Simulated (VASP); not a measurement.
# Bulk modulus and pressure derivative of tetragonal WSi₂ from a normalised-stress plot, tested on a withheld volume

## Problem

Tungsten disilicide, Si₂W, is a refractory silicide. In the tetragonal phase treated here (space group I4/mmm), tungsten and silicon layers are stacked along the long axis. An engineer who estimates mismatch stresses in a part containing it needs the bulk modulus, and at high pressure also the rate at which that modulus rises.

The structure starts from an entry of the Crystallography Open Database. Its cell and atomic positions were first relaxed with the method of the tables, which made the cell smaller. The relaxed cell, at scale 1, is then scaled uniformly, with axial ratio and fractional atomic positions held fixed, and the pressure at each volume is computed from the stress theorem. The three runs around the middle volume are tabulated, with the volume of a further run whose pressure is withheld.

| quantity | symbol | value | unit | origin |
| --- | --- | --- | --- | --- |
| volume an atom at the scale 0.98 | V(-) | 12.9582 | Å³ | computed [1] |
| pressure there (a third of the trace of the stress) | P(-) | 5.170 | GPa | computed [1] |
| volume an atom at the scale 1 | V_c | 13.2227 | Å³ | computed [1] |
| pressure there (a third of the trace of the stress) | P_c | 0 | GPa | computed [1] |
| volume an atom at the scale 1.02 | V(+) | 13.4871 | Å³ | computed [1] |
| pressure there (a third of the trace of the stress) | P(+) | −4.637 | GPa | computed [1] |
| volume an atom of the withheld run | V^* | 12.6938 | Å³ | from the cell |

[1] Computed: VASP 6.6.1, plane waves and PAW, Kohn-Sham DFT, PBE with D3(BJ).

Three more runs give 17.359 GPa at 12.4293 Å³, −8.794 GPa at 13.7516 Å³ and −12.518 GPa at 14.0160 Å³ an atom.

**(a)** Derive a form of the third-order Eulerian equation of state that is a straight line in the strain.

**(b)** Find the volume of zero pressure, then the bulk modulus B₀ and its pressure derivative B′ from the line.

**(c)** Predict the pressure at the withheld volume, with and without the slope of the line, and give a yardstick for the error.

## Energy and pressure in Eulerian strain

The strain, positive in compression, is

f = [(V₀/V)^(2/3) − 1]/2

so that V₀/V = (1 + 2f)^(3/2). Expand the energy about its minimum, where the linear term vanishes, and drop terms from f⁴ onward. This is the one approximation in the law:

E = E₀ + a₂f² + a₃f³

Differentiating the strain gives

df/dV = −(1/3)V₀^(2/3)V^(−5/3) = −(1 + 2f)^(5/2)/(3V₀)

and therefore

P = −(dE/df)(df/dV) = [2a₂/(3V₀)] f(1 + 2f)^(5/2)(1 + βf), with β = 3a₃/(2a₂)

To identify the coefficients, write the bulk modulus as

B = −V dP/dV = (1/3)(1 + 2f) dP/df

At f = 0 this gives B₀ = 2a₂/(9V₀), or a₂ = (9/2)B₀V₀. To the next order,

P = 3B₀[f + (5 + β)f² + …]

B = B₀[1 + (12 + 2β)f + …]

The ratio of their derivatives at f = 0 is

B′ = (12 + 2β)/3 = 4 + 2β/3

Hence β = (3/2)(B′ − 4) and a₃ = a₂(B′ − 4). The energy and pressure become

E = E₀ + (9/2)B₀V₀f²[1 + (B′ − 4)f]

P = 3B₀f(1 + 2f)^(5/2)[1 + (3/2)(B′ − 4)f]

Dividing out the known factor defines the normalised stress:

F = P/[3f(1 + 2f)^(5/2)] = B₀ + (3/2)B₀(B′ − 4)f

The intercept is B₀. A level line means B′ = 4.

## The volume of zero pressure

A parabola through the three middle rows has the slope

D₁ = (P₊ − P₋)/(V₊ − V₋) = (−4.637 − 5.170)/(13.4871 − 12.9582) = −18.54 GPa/Å³

and the curvature

D₂ = 2[(P₊ − P_c)/(V₊ − V_c) − (P_c − P₋)/(V_c − V₋)]/(V₊ − V₋)

D₂ = 2[(−4.637 − 0)/(13.4871 − 13.2227) − (0 − 5.170)/(13.2227 − 12.9582)]/(13.4871 − 12.9582) = 7.59 GPa/Å⁶

Solving for zero pressure to second order in P_c,

V₀ = V_c − P_c/D₁ − D₂(P_c/D₁)²/(2D₁) = 13.2227 − 0 − 0 = 13.2227 Å³

To the three decimals kept here, the middle run already has zero pressure, so the corrections vanish. Its F would be 0/0, and the row is left out of the line.

## The straight line

For the row at 12.9582 Å³,

f = [(13.2227/12.9582)^(2/3) − 1]/2 = 0.00678

F = 5.170/[3 × 0.00678 × (1 + 2 × 0.00678)^(5/2)] = 245.8 GPa

The other rows follow in the same way.

Runs in the fit, with the Eulerian strain and the normalised stress; u = 100f less its mean, w = F less its mean; the sums of the last two columns are S_xx and S_xy (computed: VASP 6.6.1, plane waves and PAW, Kohn-Sham DFT, PBE with D3(BJ)):

| V (Å³ an atom) | P (GPa) | 100f | F (GPa) | u | w | u² | u·w |
| --- | --- | --- | --- | --- | --- | --- | --- |
| 12.4293 | 17.359 | 2.106 | 247.8 | 2.3194 | 3.58 | 5.380 | 8.303 |
| 12.9582 | 5.170 | 0.678 | 245.8 | 0.8914 | 1.58 | 0.795 | 1.408 |
| 13.4871 | −4.637 | −0.656 | 243.5 | −0.4426 | −0.72 | 0.196 | 0.319 |
| 13.7516 | −8.794 | −1.290 | 242.6 | −1.0766 | −1.62 | 1.159 | 1.744 |
| 14.0160 | −12.518 | −1.905 | 241.4 | −1.6916 | −2.82 | 2.862 | 4.770 |
| sum |  | −1.067 | 1221.1 |  |  | 10.392 | 16.544 |
| mean |  | −0.2134 | 244.22 |  |  |  |  |

Minimising Σ(w − bu)² gives −2Σu(w − bu) = 0, hence

b = S_xy/S_xx = 16.544/10.392 = 1.59 GPa per unit of 100f

The line passes through the means, so

B₀ = 244.22 − 1.59 × (−0.2134) = 244.56 GPa

Since dF/df = 100b,

B′ = 4 + 2 × 100 × 1.59/(3 × 244.56) = 4.43

Residuals of the line, F less (intercept + slope × 100f) (arithmetic):

| 100f | F | line | residual |
| --- | --- | --- | --- |
| 2.106 | 247.8 | 247.91 | −0.11 |
| 0.678 | 245.8 | 245.64 | 0.16 |
| −0.656 | 243.5 | 243.52 | −0.02 |
| −1.290 | 242.6 | 242.51 | 0.09 |
| −1.905 | 241.4 | 241.53 | −0.13 |

With two fitted constants, the scatter is

s = √[(0.11² + 0.16² + 0.02² + 0.09² + 0.13²)/(5 − 2)] = 0.15 GPa

Rounding 100f to three decimals can alone move F by up to about 0.2 GPa in the rows nearest V₀. Rounding therefore accounts for part of the scatter. Both end rows lie below the line, however, and the full calculation, taken without rounding, shows a slight downward bend that the third-order law leaves out.

## Pressure at the withheld volume

100f* = 100 × [(13.2227/12.6938)^(2/3) − 1]/2 = 1.379

The factor that turns F back into pressure is

c* = 3f*(1 + 2f*)^(5/2) = 3 × 0.01379 × (1 + 2 × 0.01379)^(5/2) = 0.04428

The full line predicts

P* = 0.04428 × (244.56 + 1.59 × 1.379) = 10.926 GPa

Keeping the intercept but setting B′ = 4 gives

P*₂ = 0.04428 × 244.56 = 10.829 GPa

The yardstick adds the squares of three errors in F: the scatter of a single row, s; the error of the mean, s/√n; and the error of the slope times the distance from the mean strain.

σ_pred = s√[1 + 1/n + (100f* − mean)²/S_xx]

σ_pred = 0.15 × √[1 + 1/5 + (1.379 + 0.2134)²/10.392] = 0.18 GPa

σ_P = 0.04428 × 0.18 = 0.0080 GPa

The runs are deterministic, so this measures misfit and numerical noise, and carries no probability.

| step | symbol | value | unit |
| --- | --- | --- | --- |
| slope of P in V at the middle row | D_1 | −18.54 | GPa/Å³ |
| curvature of P in V | D_2 | 7.59 | GPa/Å⁶ |
| volume of zero pressure | V_0 | 13.2227 | Å³ |
| slope of F in 100f | b | 1.59 | GPa |
| bulk modulus, the intercept | B_0 | 244.56 | GPa |
| scatter about the line | s | 0.15 | GPa |
| pressure derivative | B' | 4.43 | – |
| 100f at the withheld volume | 100f^* | 1.379 | – |
| factor that turns F into P there | c^* | 0.04428 | – |
| predicted pressure, third order | P^* | 10.926 | GPa |
| predicted pressure with B' fixed at 4 (a level line at the intercept) | P^*_2 | 10.829 | GPa |
| standard error of F at the withheld strain | σ_pred | 0.18 | GPa |
| the same as a pressure | σ_P | 0.0080 | GPa |

| quantity | estimate | reference | unit | estimate less reference |
| --- | --- | --- | --- | --- |
| pressure at the withheld volume, third-order line | 10.926 | 10.934 (a) | GPa | −0.0080 (−0.1 %) |
| pressure there, second order (B' = 4) | 10.829 | 10.934 (a) | GPa | −0.10 (−1.0 %) |
| bulk modulus, against a third-order fit to the total energies of all seven volumes | 244.56 | 244.4 (b) | GPa | +0.16 (+0.1 %) |
| pressure derivative, against that fit | 4.43 | 4.44 (b) | – | −0.010 (−0.2 %) |
| volume of zero pressure, against the minimum of that fit | 13.2227 | 13.226 (b) | Å³ | −0.0033 (−0.0 %) |

(a) Full calculation of the withheld volume, by VASP 6.6.1, plane waves and PAW, Kohn-Sham DFT, PBE with D3(BJ).

(b) Full calculation: VASP 6.6.1, plane waves and PAW, Birch-Murnaghan fit, PBE with D3(BJ).

## What the agreement says about WSi₂

The references are computed at the same level as the input pressures. They test the equation of state and the consistency of stresses with energies. The error of the density functional is common to both sides, and so is the relaxed cell from which all the volumes are scaled. The agreement therefore does not show how close the modulus is to a measured one.

The third-order prediction falls 0.008 GPa below the full calculation, about as much as the yardstick. Most of this miss comes from rounding, chiefly of 100f* to three decimals: the same calculation taken without rounding falls only about 0.002 GPa short. That small remainder has the sign expected from the bend, since over the middle of the range the true curve lies above the fitted line. B₀ and B′ also agree with the energy fit. Setting B′ = 4 leaves the pressure about 1 % low. The slope supplies 0.097 GPa here, some twelve times the yardstick, so the stiffening beyond B′ = 4 is resolved.

The zero-pressure volumes differ by only 0.0033 Å³, but this plot is sensitive to that difference. An error δV₀ changes f by about δV₀/(3V₀), and F by the share −δf/f. Using the energy minimum with these stresses would lower F by about 3 GPa in the nearest compressed row and raise it by as much in the nearest expanded one, bending the line into a hyperbola. The stress data need their own V₀.

A likely cause, offered as conjecture, is the finite plane-wave basis. The stress is a derivative at a fixed set of waves, whereas energies at a fixed cutoff gain waves as the cell grows. This moves the energy minimum outward, as found. Smearing could also separate the two, since the stress follows the free energy and the fit uses energies extrapolated to zero smearing. The full calculation shows that these energies differ by nearly the same amount at every volume, so smearing hardly contributes.

For the engineer, the line gives a bulk modulus of 244.56 GPa at zero pressure, which at first rises by 4.43 GPa for each GPa of pressure. This value belongs to the relaxed cell and is probably too high for the real crystal. The database cell is almost as large as the cell at scale 1.02, where the computed pressure is −4.637 GPa and the modulus is only about 244.56 − 4.43 × 4.637 = 224 GPa, some 8 % lower. If the real crystal has the database volume, mismatch stresses worked out with 244.56 GPa come out too large by roughly that share. This is the effect of the volume alone; no measured modulus is compared here, so the whole error remains untested. The nearly straight line means that the crystal stiffens smoothly over this range of volumes. The structure makes a high modulus plausible: each atom has ten near neighbours, against four in the open diamond lattice of silicon, and the strong W–Si bonds resist compression.

The law can be trusted to interpolate the computed pressures between the fitted volumes, which is the easier test. The omitted f⁴ term enters F as f², so the bend, slight here, grows at larger strain. The modulus also belongs to uniform scaling: under hydrostatic pressure the axial ratio and the silicon height can relax, making the crystal somewhat softer.

Wall times in the study that this comes from, which may hold more runs than are used here (VASP, Si2W, 3 atoms, cutoff 400 eV), all on 2 MPI ranks of Intel Xeon Platinum 8488C (Sapphire Rapids), shared host:

| run | level | k-mesh | runs | wall time |
| --- | --- | --- | --- | --- |
| cell relaxation | PBE+D3(BJ) | 10×10×10 | 2 | 35 to 60 s each |
| SCF | PBE+D3(BJ) | 10×10×10 | 7 | 19 to 34 s each |
| SCF and bands | PBE+D3(BJ) | 10×10×10 | 1 | 54 s |
| SCF and DOS | PBE+D3(BJ) | 14×14×14 | 1 | 73 s |
| SCF and bands | PBE+D3(BJ), spin-orbit | 8×8×8 | 1 | 2.8 min |
